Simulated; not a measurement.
Computed results, one entry a study.

### How settings change the result for glassy 60SiO2-30Al2O3-5Li2O-5TiO2 (mol %) (72 atoms)

The cell holds 72 atoms: 12 Si, 12 Al, 2 Li, 1 Ti and 45 O. Cell: a = 9.574 Å, b = 9.574 Å, c = 9.574 Å, α = 90.0°, β = 90.0°, γ = 90.0°. 72 atoms (12 Si, 12 Al, 2 Li, 1 Ti, 45 O) placed at random at 2.57 g/cm^3, melted at 4000 K for 10 ps at fixed volume with the Morse and Coulomb pair potential with partial charges (Pedone, Malavasi, Menziani, Cormack and Segre, J. Phys. Chem. B 110, 11780 (2006)). Quenched from 4000 K to 300 K at 20 K/ps and fixed volume, held 10 ps at zero pressure.

* method: Kohn-Sham DFT, PBE, PAW (set soft_2), plane waves (and 3 further levels or steps)
* program: unnamed code
* settings of one run: cutoff 420 eV, 1×1×1 k-mesh, fixed occupations
* cost: 7 runs, 3 min in all on 4 threads of Arm Neoverse V2, shared host (the runs of this entry)
* notes: One k-point samples the zone, so gaps and level spacings can miss the band edges. At 72 atoms the run with support functions medium takes roughly 12 times the time of plane waves (whose run also made extra analyses, so the like-for-like ratio is larger), in 15 SCF cycles against 10. Between filled and empty levels lie 2.36 eV (at Γ alone); a semilocal functional tends to put such gaps too low. In a disordered cell it changes from sample to sample, and tail or defect levels can set it.
* free energy per atom: -591.7147 eV/atom
* pressure: 10.11 GPa
* r.m.s. force component: 1.204 eV/Å
* spacing of highest filled and lowest empty level: 2.36 eV
* wall time of the 7 DFT runs: 3 min

Tightening the reference moves its forces by 0.0015 % with the preset high at the same cutoff, within the tolerance. No finished run tests a higher cutoff or a denser k-mesh on its own, so convergence there is open. Of the other numerical variants, support functions medium (0.066 %) stays within 1 % of the reference; cutoff 250 eV (13 %) and cutoff 200 eV (40 %) lie over 1 %. Among the changes of functional, dispersion, potentials or spin set against this reference, functional BLYP moves the forces most, by 51 meV/Å r.m.s. (4.3 %).

[Hosts, paths, dates, database ids (printed as entryN), source tags and the programs' standing remarks are cut or masked in the printed files.]
